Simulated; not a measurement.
## What other settings do to the phonons of CuS (F-43m)

Which inputs matter for the phonons of CuS (F-43m), and which break the run?

Main program and level: unnamed code; DFT PBEsol+D3(BJ), scalar-relativistic, plane waves, PAW.

## Step 1: The starting structure

The structure is cubic, space group F-43m (No. 216). Conventional cell: a = 5.071 Å, b = 5.071 Å, c = 5.071 Å, α = 90.00°, β = 90.00°, γ = 90.00°. Cu has 4 S at 2.20 Å nearest. Nearest to S lie 4 Cu at 2.20 Å. Farther neighbours and most contacts between anions are not listed.

As a file:

```cif
data_structure
_symmetry_space_group_name_H-M 'P 1'
_symmetry_Int_Tables_number 1
_cell_length_a 3.5859
_cell_length_b 3.5859
_cell_length_c 3.5859
_cell_angle_alpha 60.000
_cell_angle_beta 60.000
_cell_angle_gamma 60.000
_cell_volume 32.60
loop_
_atom_site_label
_atom_site_type_symbol
_atom_site_fract_x
_atom_site_fract_y
_atom_site_fract_z
_atom_site_occupancy
Cu1 Cu 0.25000 0.25000 0.25000 1
S2 S 0.00000 0.00000 0.00000 1
```

## Step 2: Zone-centre response

The cell comes from relaxations at this level that are not shown. The zone centre comes first: it holds the modes that light can see, as far as symmetry allows. No field response is asked, since the mesh shows no gap.

input.yaml

```yaml
crystal:
  lattice:
    - [0.0, 2.5355899304, 2.5355899304]
    - [2.5355899304, 0.0, 2.5355899304]
    - [2.5355899304, 2.5355899304, 0.0]
  atoms:
    - { symbol: Cu, position: [0.25, 0.25, 0.25] }
    - { symbol: S, position: [0.0, 0.0, 0.0] }
kpoints:
  mp_grid: { grid: [12, 12, 12] }
hamiltonian:
  xc: pbesol
  dispersion: d3bj
scf:
  occupations: { method: methfessel_paxton, width: 0.15 }
output:
  eigenvalues: true
phonons:
  method: dfpt
```

Command:

```bash
$ dft run input.yaml --threads 4 --pin off --max-ram 7168MiB --backend cpu --events-out ev --progress --plain --runs-dir out
```

Numbers of over 12 decimals in the logs are rounded to 6 here.

Output:

```text
zone centre: on kpoints.mp_grid the ground state, and the responses unless they are solved on pairs of k-points, stand on 163 of the mesh's 1728 k-points, reduced under 8 symmetry operations, with k and −k counted as one. Each operation leaves every solved displacement unchanged or reverses it
Engine: dft, aarch64-unknown-linux-gnu
Pseudopotentials: kind: paw
Pseudopotential: Cu, paw, valence charge 19, recommended cutoff 420 eV (normal), Cu.paw
Pseudopotential: S, paw, valence charge 6, recommended cutoff 420 eV (normal), S.paw
Functional definition: PBEsol
  exchange = pbesol_x
  correlation = pbesol_c
Crystal: 2 atoms, lattice volume = 32.604 Å³
Basis set: ecut = 420 eV, 609 PW (Γ), exchange–correlation on 48×48×48 points (8 copies of the dense FFT grid, shifted against one another)
Bands: 17, of which v1, the nominal top of the filled ones, is band 13 counted from 1 (12 counted from 0)
Symmetry: 24 space group operations
k-points: 163 of 1728 (irreducible under 8 space group operations, time reversal used)
Non-local potential: Cu, projectors of the file, l = 0: 3, l = 1: 2, l = 2: 3, l = 3: 1
Non-local potential: S, projectors of the file, l = 0: 2, l = 1: 2, l = 2: 2
PAW form: soft (Blöchl's): semilocal exchange-correlation on the pseudo side does not see the compensation charge
PAW frozen core: Cu, regenerated for the run's functional, and the local potential with it (the file was generated under x = pbe(κ = 0.804, μ = 0.219515), c = pbe(β = 0.066725))
PAW frozen core: S, regenerated for the run's functional, and the local potential with it (the file was generated under x = pbe(κ = 0.804, μ = 0.219515), c = pbe(β = 0.066725))
PAW one-centre angular grid: Cu, 590 points (default); XC on 64 Gauss nodes
PAW one-centre angular grid: S, 110 points (default); XC on 64 Gauss nodes
Initial density: superposition of atomic densities (neutral atoms: chi_scale 0, normalization atom), corrected by the library's trained network
Initial wavefunctions: pseudopotential atomic-orbital guess
Functional: x = pbesol(κ = 0.804, μ = 0.123457), c = pbesol(β = 0.046)
SCF iter   1: F=—  HF=-7474.767559 eV  |F-HF|=—  |Δ(HF+E_count)|=         —  Δρ=1.17e-2  dr2=2.76e-2  ethr=1.77e-3  ⟨swp⟩=5.1  Hψ=13925  notcnv=0
preconditioner: auto → LDOS  [metal: Δε(μ)=0.029 eV  Ē_g=11.219 eV  σ=0.150 eV  W_gap=0.16  n_scr=14 (ndim 8)  ℏωp=26.8 eV  f_vac=0.039  D(μ)=1.34/eV (n_scr^D=14)  β→1.0]
SCF iter   2: F=—  HF=-7474.771829 eV  |F-HF|=—  |Δ(HF+E_count)|=   4.27e-3  S|Δr|=    0.00e0  Δρ=1.48e-2  dr2=3.61e-2  ethr=1.11e-4  ⟨swp⟩=2.0  Hψ=6797  notcnv=0  defer=13
SCF iter   3: F=—  HF=-7474.760689 eV  |F-HF|=—  |Δ(HF+E_count)|=   1.11e-2  S|Δr|=    0.00e0  Δρ=2.89e-3  dr2=1.60e-3  ethr=1.11e-4  ⟨swp⟩=2.0  Hψ=5089  notcnv=0  defer=13
SCF iter   4: F=—  HF=-7474.760331 eV  |F-HF|=—  |Δ(HF+E_count)|=   3.58e-4  S|Δr|=    0.00e0  Δρ=8.17e-4  dr2=1.33e-4  ethr=6.38e-6  ⟨swp⟩=2.6  Hψ=3994  notcnv=0  defer=13
SCF iter   5: F=—  HF=-7474.760301 eV  |F-HF|=—  |Δ(HF+E_count)|=   2.99e-5  S|Δr|=    0.00e0  Δρ=1.31e-4  dr2=4.11e-6  ethr=5.31e-7  ⟨swp⟩=2.5  Hψ=3972  notcnv=0  defer=13
SCF iter   6: F=—  HF=-7474.760299 eV  |F-HF|=—  |Δ(HF+E_count)|=   1.77e-6  S|Δr|=    0.00e0  Δρ=2.99e-5  dr2=1.84e-7  ethr=1.64e-8  ⟨swp⟩=2.4  Hψ=3541  notcnv=0  defer=13
SCF iter   7: F=—  HF=-7474.760298 eV  |F-HF|=—  |Δ(HF+E_count)|=   9.23e-7  S|Δr|=    0.00e0  Δρ=6.08e-6  dr2=8.91e-9  ethr=7.34e-10  ⟨swp⟩=2.4  Hψ=3711  notcnv=0  defer=13
SCF iter   8: F=—  HF=-7474.760298 eV  |F-HF|=—  |Δ(HF+E_count)|=   1.01e-9  S|Δr|=    0.00e0  Δρ=4.23e-7  dr2=2.95e-11  ethr=3.56e-11  ⟨swp⟩=2.3  Hψ=4025  notcnv=0  defer=13
SCF iter   9: F=-7474.760298 eV  HF=-7474.760298 eV  |F-HF|=1.82e-12  |Δ(HF+E_count)|=  5.46e-12  S|Δr|=    0.00e0  Δρ=2.03e-8  dr2=1.01e-13  ethr=1.00e-12  ⟨swp⟩=5.7  Hψ=11568  notcnv=0
SCF 1 converged in 9 iterations: F = -7474.760298 eV  dr2 = 1.01e-13
  greatest PAW one-centre occupation: 1.000 electrons in one spin orbital (limit 2), on the Cu atom at site 0 (counted from 0), in its partial waves of l = 0
DFPT response loops at Γ: preconditioner auto → Kerker (q_TF=auto, 2.610 Å⁻¹) (partly filled bands, converged f_vac=0.025); β = 1.00, the filter's whole step (`scf.mixing.beta` (0.50) is not read by the response loops under this deck's `scf.mixing.preconditioner`; to damp them name `kerker` or `kerker_dos`, under which they read `scf.mixing.beta`, and type it under 1.00, their step now; both keys bind the ground state too); Broyden in place of MSR1
SCF converged after 9 iterations
Stability not checked: this state was not tested for a lower state beside it, because cold or Methfessel-Paxton smearing, or corrected tetrahedra, fill the levels in a way that the test cannot read (fill_not_monotonic; see scf.lower_state_search)
Free energy (F): -7474.760298 eV
Harris-Foulkes:  -7474.760298 eV  (|F-HF|=1.82e-12)
Internal energy: -7474.761121 eV  (E = F + TS)
E sigma→0 (E₀):  -7474.760504 eV
Entropy (-TS):   0.000823 eV (0.411 meV/atom)
Fermi energy:    9.209991 eV
--- Per-component energies (eV) ---
  E_band       = -487.787292
  E_kinetic    = 406.884214
  E_local      = -5463.962607  (includes V_loc(G=0)·N_el)
  E_nonlocal   = 417.882567
  E_hartree    = 2401.726758
  E_xc         = -185.527807
  E_vxc        = -203.311912  (∫ρ·V_xc dr)
  E_paw        = -2207.560382  (= ΣΔE_a)
  E_vpaw       = -448.733376  (= ΣTr[D̂ρ^β])
  E_aug_tail   = 0.000300  (compensation charges beyond the density's cutoff)
  E_ewald      = -2843.810154
  E_disp       = -0.662162  (pairwise vdW)
  E_core_change = 0.268151  (= ΣΔE_core)
  E_smearing   = 0.000823  (= −TS)
  E_closure    = 0.000000  (closes the sum)
  Σ components = -7474.760298   (vs F -7474.760298, Δ=0.00e0)
--- Band table (eV; the first three rows and the last of 163) ---
  k-point 0: bands = [... 9 lower, 6.3412, 10.6051, 10.6051, 10.6051, 12.8706, 16.3205, 16.3205, 16.3205]
  k-point 1: bands = [... 9 lower, 6.3361, 10.0668, 10.5083, 10.5083, 13.2970, 16.3000, 16.4738, 16.4738]
  k-point 2: bands = [... 9 lower, 6.3279, 9.0517, 10.2596, 10.2596, 13.8827, 16.4887, 16.8184, 16.8184]
  k-point 162: bands = [... 9 lower, 6.4094, 6.6372, 6.9683, 7.8900, 15.5861, 17.1034, 17.9573, 18.2255]
--- Phonons (Γ-DFPT): 2 representative perturbations + reference, on 163 of 1728 k-points (Σ response iterations 6) ---
  k mesh reduced under 8 symmetry operations, with k and −k counted as one. Each operation leaves every solved displacement unchanged or reverses it
  ASR residual: 1.179e-5 → 0.000e0 eV/Å²; symmetrization residual: 1.506e-6 eV/Å²
  pairwise dispersion correction: d3bj (s6 = 1.0, s8 = 2.9491, a1 = 0.4466, a2_bohr = 6.1742), with the weights of each atom's references fixed at the reference crystal's, and the forces and stress that the weights' published response gives there kept as a pressure on the atom's counted neighbours (hamiltonian.dispersion)
  ASR residual per site (eV/Å²): 1.18e-5 1.14e-5
  Γ frequencies (cm⁻¹): 0.00 0.00 0.00 307.65 307.65 307.65
  non-analytic LO–TO correction: not included (Born effective charges unavailable; polar crystals: no LO–TO splitting at Γ)
```

Elapsed: 7.8 s, on 4 threads of Arm Neoverse V1, shared host; peak memory 0.56 GiB.

Numbers from this step:

* volume per atom: 16.30 Å³
* gap on the k-mesh: 0 eV
* sum-rule residual before enforcement: 1.18e-5 eV/Å²
* point group: -43m
* highest optical mode at the zone centre (no LO-TO term): 307.6 cm⁻¹
* lowest optical zone-centre mode: 307.6 cm⁻¹

Patterns of degenerate modes are one choice out of their space. The modes at Γ (shares of kinetic energy by element, %):

| mode | frequency (cm⁻¹) | symmetry | Cu % | S % |
| --- | --- | --- | --- | --- |
| 1 | 0.0 | acoustic | 66 | 34 |
| 2 | 0.0 | acoustic | 66 | 34 |
| 3 | 0.0 | acoustic | 66 | 34 |
| 4 | 307.6 | T2 | 34 | 66 |
| 5 | 307.6 | T2 | 34 | 66 |
| 6 | 307.6 | T2 | 34 | 66 |

Displacements in mode 6 (307.6 cm⁻¹), the largest set to 1:
```
Cu1  0.00  0.11 -0.50
S2   0.00 -0.21  1.00
```

Before it was imposed, the acoustic sum rule was missed by 1.2e-5 eV/Å². Small misses are needed for a sound result but don't prove that mesh and cutoff are converged. The lowest optical mode is real, 308 cm⁻¹.

## Step 3: Phonons on a q mesh

Stability and thermal properties need the whole zone. Linear response on a 4×4×4 q mesh gives force constants as far as a supercell of that size would.

Edit input.yaml of step 2 so:

```diff
@@ -19 +19,8 @@
   method: dfpt
+  qmesh: [4, 4, 4]
+  temperatures: { t_max: 1000, t_step: 50 }
+  qpath:
+    path:
+      - [[0.0, 0.0, 0.0], [-0.5, -0.5, 0.0], [-0.375, -0.375, 0.25]]
+      - [[-0.375, 0.0, 0.375], [0.0, 0.0, 0.0], [0.0, 0.0, 0.5], [-0.5, -0.25, 0.25], [-0.5, -0.5, 0.0]]
+    npoints: 10
```

Output:

```text
[...]
Crystal: 2 atoms, lattice volume = 32.604 Å³
Basis set: ecut = 420 eV, 609 PW (Γ), exchange–correlation on 48×48×48 points (8 copies of the dense FFT grid, shifted against one another)
Bands: 17, of which v1, the nominal top of the filled ones, is band 13 counted from 1 (12 counted from 0)
Symmetry: 24 space group operations
k-points: 72 of 1728 (time reversal used)
[...]
SCF iter   1: F=—  HF=-7474.767560 eV  |F-HF|=—  |Δ(HF+E_count)|=         —  Δρ=1.17e-2  dr2=2.76e-2  ethr=1.77e-3  ⟨swp⟩=5.1  Hψ=6147  notcnv=0
[...]
SCF iter   9: F=-7474.760298 eV  HF=-7474.760298 eV  |F-HF|=1.82e-12  |Δ(HF+E_count)|=  4.55e-12  S|Δr|=    0.00e0  Δρ=2.03e-8  dr2=1.03e-13  ethr=1.00e-12  ⟨swp⟩=5.8  Hψ=5134  notcnv=0
SCF 1 converged in 9 iterations: F = -7474.760298 eV  dr2 = 1.03e-13
[...]
phonons: the bands overlap, so this run is a metal and interpolates without the dipole-dipole term. If the crystal is really an insulator or semiconductor, its LO-TO splitting is missing
NSCF: frozen V_eff on 72 k-points
[...]
DFPT response loops at q = (0, 0, 0) (fractional): preconditioner auto → Kerker (q_TF=auto, 2.610 Å⁻¹) (partly filled bands, converged f_vac=0.025); β = 1.00, the filter's whole step (`scf.mixing.beta` (0.50) is not read by the response loops under this deck's `scf.mixing.preconditioner`; to damp them name `kerker` or `kerker_dos`, under which they read `scf.mixing.beta`, and type it under 1.00, their step now; both keys bind the ground state too); Broyden in place of MSR1
[...]
SCF converged after 9 iterations
[...]
Free energy (F): -7474.760298 eV
[...]
Internal energy: -7474.761121 eV  (E = F + TS)
E sigma→0 (E₀):  -7474.760504 eV
Entropy (-TS):   0.000823 eV (0.411 meV/atom)
Fermi energy:    9.209991 eV
[...]
--- Band table (eV; the first three rows and the last of 72) ---
  k-point 0: bands = [... 9 lower, 6.3412, 10.6051, 10.6051, 10.6051, 12.8706, 16.3205, 16.3205, 16.3205]
  k-point 1: bands = [... 9 lower, 6.3361, 10.0668, 10.5083, 10.5083, 13.2970, 16.3000, 16.4738, 16.4738]
  k-point 2: bands = [... 9 lower, 6.3279, 9.0517, 10.2596, 10.2596, 13.8827, 16.4887, 16.8184, 16.8184]
  k-point 71: bands = [... 9 lower, 6.4094, 6.6372, 6.9683, 7.8900, 15.5861, 17.1034, 17.9573, 18.2255]
--- Phonons (Γ-DFPT): 2 representative perturbations + reference (Σ response iterations 6) ---
  ASR residual: 1.226e-5 → 0.000e0 eV/Å²; symmetrization residual: 1.497e-6 eV/Å²
[...]
ASR residual per site (eV/Å²): 1.11e-5 1.23e-5
  Γ frequencies (cm⁻¹): 0.00 0.00 0.00 307.65 307.65 307.65
--- Phonons (arbitrary-q DFPT): 8 irreducible q on the 4×4×4 mesh ---
  q = [0.0000, 0.0000, 0.0000] (star 1, of the zone-centre solve; hermiticity 4.04e-7, symmetrization 6.90e-13): -0.00 -0.00 0.00 307.65 307.65 307.65
  q = [0.0000, 0.0000, 0.2500] (star 8, 2 solved perturbations on 936 of 1728 k-point pairs; hermiticity 2.60e-7, symmetrization 1.26e-7): 47.91 47.91 136.45 312.23 319.41 319.41
[...]
q = [0.0000, 0.2500, 0.2500] (star 6, 4 solved perturbations in 1608 linear systems a pass and spin channel, the states on 510 of 1728 k-point pairs; hermiticity 9.12e-7, symmetrization 8.07e-8): 68.55 68.55 149.89 318.86 318.86 320.47
[...]
sum rule: each row above includes the acoustic sum rule's correction from the zone centre's row sums; it moved no ω² by more than (0.32 cm⁻¹)²
  mesh force constants: q→R imaginary residual 2.07e-18; ASR residual 1.226e-5 → 0.000e0 eV/Å²; symmetrization residual 3.553e-15 eV/Å²
  interpolated dispersion: 62 rows × 6 modes
  density of states and harmonic sums: on the 24×24×24 q-mesh, interpolated from the force constants of a 4×4×4 supercell (no non-analytic term)
  largest difference from the sums on the solved wave vectors: F 1.24e-2 eV, S 1.64e-5 and C_V 4.02e-6 eV/K
  zero-point energy: 0.081416 eV/cell   skipped modes (ω ≤ 0): 3   left out of the sums: 3.62e-5 of the cell's modes: C_V's classical limit lies that fraction below 3 k_B per atom; for a crystal, a wire or a layer, F and S can be off by more, and a phonons.interpolated_qmesh denser along its periods is the remedy for the sampling
```

The job ended after 3.3 min (4 threads; peak memory 2.4 GiB).

This step gave:

```yaml
sum_rule_residual_before_enforcement: 1.23e-5 eV/Å²
lowest_frequency_on_the_path: 0 cm⁻¹
highest_frequency_on_the_path_or_at_a_solved_wavevector: 351.9 cm⁻¹
mean_frequency: 218.9 cm⁻¹
debye_temperature_second_moment: 460 K
logarithmic_mean_frequency: 179.2 cm⁻¹
lowest_mode_on_the_q_mesh_acoustic_modes_at_gamma_apart: 47.91 cm⁻¹
zero_point_energy_per_atom: 40.71 meV
heat_capacity_at_300_k: 22.31 J/(mol atoms K)
vibrational_entropy_at_300_k: 30.12 J/(mol atoms K)
edges_of_the_widest_gap_between_branches_on_path_and_mesh: 206.2, 306.8 cm⁻¹
```

Frequencies (cm⁻¹) solved at each irreducible wavevector; negative means imaginary. Frequencies by wavevector, by row:

| q in reciprocal lattice units | star | mode 1 | mode 2 | mode 3 | mode 4 | mode 5 | mode 6 |
| --- | --- | --- | --- | --- | --- | --- | --- |
| 0 0 0 | 1 | 0 | 0 | 0 | 307.6 | 307.6 | 307.6 |
| 0 0 0.25 | 8 | 47.9 | 47.9 | 136.4 | 312.2 | 319.4 | 319.4 |
| 0 0 -0.5 | 4 | 67.1 | 67.1 | 187.4 | 334.3 | 334.3 | 350.2 |
| 0 0.25 0.25 | 6 | 68.5 | 68.5 | 149.9 | 318.9 | 318.9 | 320.5 |
| 0 0.25 -0.5 | 24 | 77.9 | 92.3 | 191.9 | 321.6 | 334 | 347.4 |
| 0 0.25 -0.25 | 12 | 61.5 | 91.7 | 176.4 | 310.8 | 323.5 | 338.5 |
| 0 -0.5 -0.5 | 3 | 78.4 | 78.4 | 206.2 | 314.4 | 335.9 | 335.9 |
| 0.25 -0.5 -0.25 | 6 | 85.7 | 91.1 | 199.6 | 322.2 | 339.4 | 346.4 |

Symmetry leaves 8 wavevectors to solve. The lowest mode among them, the acoustic zeros apart, lies at q = (0, 0, 0.25) and is real, 47.9 cm⁻¹.

## Step 4: Test: field response on

The change under test: field response on. The response to a static field needs a gap. Against the base run the input also has no q mesh and a cap on SCF iterations.

input.yaml, the sections that differ from step 3:

```yaml
scf:
  occupations: { method: methfessel_paxton, width: 0.15 }
  max_iter: 60
phonons:
  method: dfpt
  dielectric: true
  rigid_motions: translations
# crystal, kpoints, hamiltonian, output: as in step 3
```

Output:

```text
Error: inconsistent input (total_charge, phonons.dielectric): the neutral cell has an odd electron count (25.000), which no filling of whole bands holds here — the response to a homogeneous field is an insulator's; give the cell's own charge, if that leaves an even count, or lock an odd total moment (magnetization.spin_polarized: true, magnetization.spin_locking.lock_magnetization: hard, an odd magnetization.initial_magnetization), or remove phonons.dielectric
```

Elapsed: 0.11 s, on 4 threads; peak memory 0.082 GiB.

The program refused the input before any cycle.

The program's message: “Error: inconsistent input (total_charge, phonons.dielectric): the neutral cell has an odd electron count (25.000), which no filling of whole bands holds here — the response to a homogeneous field is a …”

The fault put into the input: a field response asked of a metal.

## Step 5: Test: a typed displacement of 0.01 Å

The change under test: a typed displacement of 0.01 Å. A short step drowns in force noise and a long one picks up anharmonic terms. Against the base run the input also has finite displacements, to which this key belongs, in place of linear response, in a 2×2×2 supercell.

input.yaml, the sections that differ from step 4:

```yaml
scf:
  occupations: { method: methfessel_paxton, width: 0.15 }
phonons:
  method: fd
  supercell: [2, 2, 2]
  temperatures: { t_max: 1000, t_step: 50 }
  qpath:
    path:
      - [[0.0, 0.0, 0.0], [-0.5, -0.5, 0.0], [-0.375, -0.375, 0.25]]
      - [[-0.375, 0.0, 0.375], [0.0, 0.0, 0.0], [0.0, 0.0, 0.5], [-0.5, -0.25, 0.25], [-0.5, -0.5, 0.0]]
    npoints: 10
  amplitude: 0.01
# crystal, kpoints, hamiltonian, output: as in step 4
```

Output:

```text
[...]
Crystal: 16 atoms, lattice volume = 260.830 Å³
Basis set: ecut = 420 eV, 5029 PW (Γ), exchange–correlation on 96×96×96 points (8 copies of the dense FFT grid, shifted against one another)
Bands: 115, of which v1, the nominal top of the filled ones, is band 100 counted from 1 (99 counted from 0)
Symmetry: 192 space group operations
k-points: 16 of 216 (time reversal used)
[...]
SCF iter   1: F=—  HF=-59798.082387 eV  |F-HF|=—  |Δ(HF+E_count)|=         —  Δρ=4.43e-7  dr2=2.63e-10  ethr=5.00e-12  ⟨swp⟩=3.0  Hψ=4857  notcnv=0
[...]
SCF iter   2: F=-59798.082387 eV  HF=-59798.082387 eV  |F-HF|=4.07e-10  |Δ(HF+E_count)|=  1.67e-10  S|Δr|=    0.00e0  Δρ=4.63e-7  dr2=2.82e-10  ethr=1.00e-12  ⟨swp⟩=3.9  Hψ=5426  notcnv=0
SCF 1 converged in 2 iterations: F = -59798.082387 eV  dr2 = 2.82e-10
[...]
Symmetry: 4 space group operations
k-points: 46 of 216 (time reversal used)
iter 1 solved again at ethr=1.83e-7 eV; its pass at ethr=3.10e-3 eV (dr2=3.66e-4 eV) is discarded
[...]
SCF iter  10: F=-59798.081861 eV  HF=-59798.081861 eV  |F-HF|=8.00e-11  |Δ(HF+E_count)|=  4.37e-11  S|Δr|=    0.00e0  Δρ=1.80e-7  dr2=7.22e-11  ethr=1.00e-12  ⟨swp⟩=3.0  Hψ=18044  notcnv=0
SCF 2 converged in 10 iterations: F = -59798.081861 eV  dr2 = 7.22e-11
[...]
SCF iter  10: F=-59798.081978 eV  HF=-59798.081978 eV  |F-HF|=0.00e0  |Δ(HF+E_count)|=  7.28e-12  S|Δr|=    0.00e0  Δρ=8.54e-8  dr2=9.30e-12  ethr=1.00e-12  ⟨swp⟩=4.0  Hψ=16380  notcnv=0
SCF 3 converged in 10 iterations: F = -59798.081978 eV  dr2 = 9.30e-12
[...]
SCF converged after 2 iterations
[...]
Free energy (F): -59798.082387 eV
[...]
Internal energy: -59798.088969 eV  (E = F + TS)
E sigma→0 (E₀):  -59798.084032 eV
Entropy (-TS):   0.006582 eV (0.411 meV/atom)
Fermi energy:    9.209987 eV
[...]
--- Band table (eV; the first three rows and the last of 16) ---
  k-point 0: bands = [... 96 lower, 9.3377, 9.3377, 9.3377, 9.3377, 9.3377, 10.6050, 10.6050, 10.6050, ... 11 higher]
  k-point 1: bands = [... 96 lower, 9.2040, 9.2040, 9.2040, 9.4198, 9.4198, 10.0668, 10.5083, 10.5083, ... 11 higher]
  k-point 2: bands = [... 96 lower, 8.8591, 8.8591, 8.8591, 9.0517, 9.6410, 9.6410, 10.2596, 10.2596, ... 11 higher]
  k-point 15: bands = [... 96 lower, 8.6682, 8.6682, 8.7724, 8.7724, 9.2861, 9.2861, 9.5293, 9.5293, ... 11 higher]
--- Phonons: 2 displaced members + reference (amplitude 0.01 Å, Σ member SCF iterations 20) ---
  symmetry images taken by strict's conditions (phonons.symmetry_images: auto; settled by no image being taken that strict refuses)
  ASR residual: 3.368e-4 → 0.000e0 eV/Å²; symmetrization residual: 6.735e-5 eV/Å²
[...]
largest component of a force at the reference: 4.0e-17 eV/Å
  ASR residual per site (eV/Å²): 3.37e-4 1.64e-4
  Γ frequencies (cm⁻¹): 0.00 0.00 0.00 307.65 307.65 307.65
[...]
```

The job ended after 90 s (4 threads; peak memory 1.6 GiB; 5.9 min of CPU time).

This step gave:

```yaml
atoms_in_the_supercell: 16
sum_rule_residual_before_enforcement: 3.37e-4 eV/Å²
highest_frequency_on_the_path_or_at_a_solved_wavevector: 352.8 cm⁻¹
mean_frequency: 220.2 cm⁻¹
debye_temperature_second_moment: 463 K
logarithmic_mean_frequency: 180.4 cm⁻¹
zero_point_energy_per_atom: 40.96 meV
heat_capacity_at_300_k: 22.28 J/(mol atoms K)
vibrational_entropy_at_300_k: 29.95 J/(mol atoms K)
```

Patterns of degenerate modes are one choice out of their space. The modes at Γ (shares of kinetic energy by element, %):

(Unchanged from step 2.)

With finite displacements and a typed displacement of 0.01 Å in place of linear response, the modes at Γ move by less than 0.1 cm⁻¹.

[end of part 1 of 2]

[Logs are printed without paths, hosts, clocks, repeated set-up lines and the standing remarks that a program may print on its own settings, such as how far it seeks lower states.]

[Hosts, paths, dates, database ids (printed as entryN), source tags and the programs' standing remarks are cut or masked in the printed files.]
